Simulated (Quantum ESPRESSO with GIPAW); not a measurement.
# ZnSiO3: what the 29Si spectrum says of the structure

A crystal of composition ZnSiO3 (one database entry, not always the ambient form) has the 29Si spectrum and parameters below, calculated by GIPAW (PBEsol; shifts against TMS, scatter of the reference line 0.8 ppm; spans on the shift scale).

Simulated spectrum, 29Si MAS at 25 kHz, 20 T (169.3 MHz), lines broadened by 0.8 ppm; rigid lattice, with dipolar and J couplings left out: a single narrow line at -167.5 ppm.

```tsv
line	δ_iso (ppm)	relative area	span (ppm)	skew
A	-167.5	1	16.6	-1.00
```

Q: What surrounds each Si site, and how symmetric is it?

A: skew ±1 point to an axis of order three or more.  The structure behind these values (space group R-3; other structures could give like values):

```tsv
line	surroundings	neighbours	bonds (Å)	site symmetry
A	SiO6	6	1.80 to 1.83	3
```

Wall times in the study that this comes from, which may hold more runs than are used here (PBEsol, ZnSiO3, 10 atoms, k-mesh 5×5×5, cutoff 55 Ry), all on 4 MPI ranks of Arm Neoverse V1, shared host:

| program | run | wall time |
| --- | --- | --- |
| Quantum ESPRESSO's pw.x | SCF | 1.8 min |
| Quantum ESPRESSO's gipaw.x | NMR shieldings | 19 min |

Each time is that of one step. Some steps read the files of earlier runs, which need not all be listed here.

[Banner, clock, file and message-heading lines were taken out of the pw.x and gipaw.x logs.]

[Logs are printed without paths, hosts, clocks, repeated set-up lines and the standing remarks that a program may print on its own settings, such as how far it seeks lower states.]

[Hosts, paths, dates, database ids (printed as entryN), source tags and the programs' standing remarks are cut or masked in the printed files.]

[This study's Quantum ESPRESSO runs used a patched development version (8.0dev).]
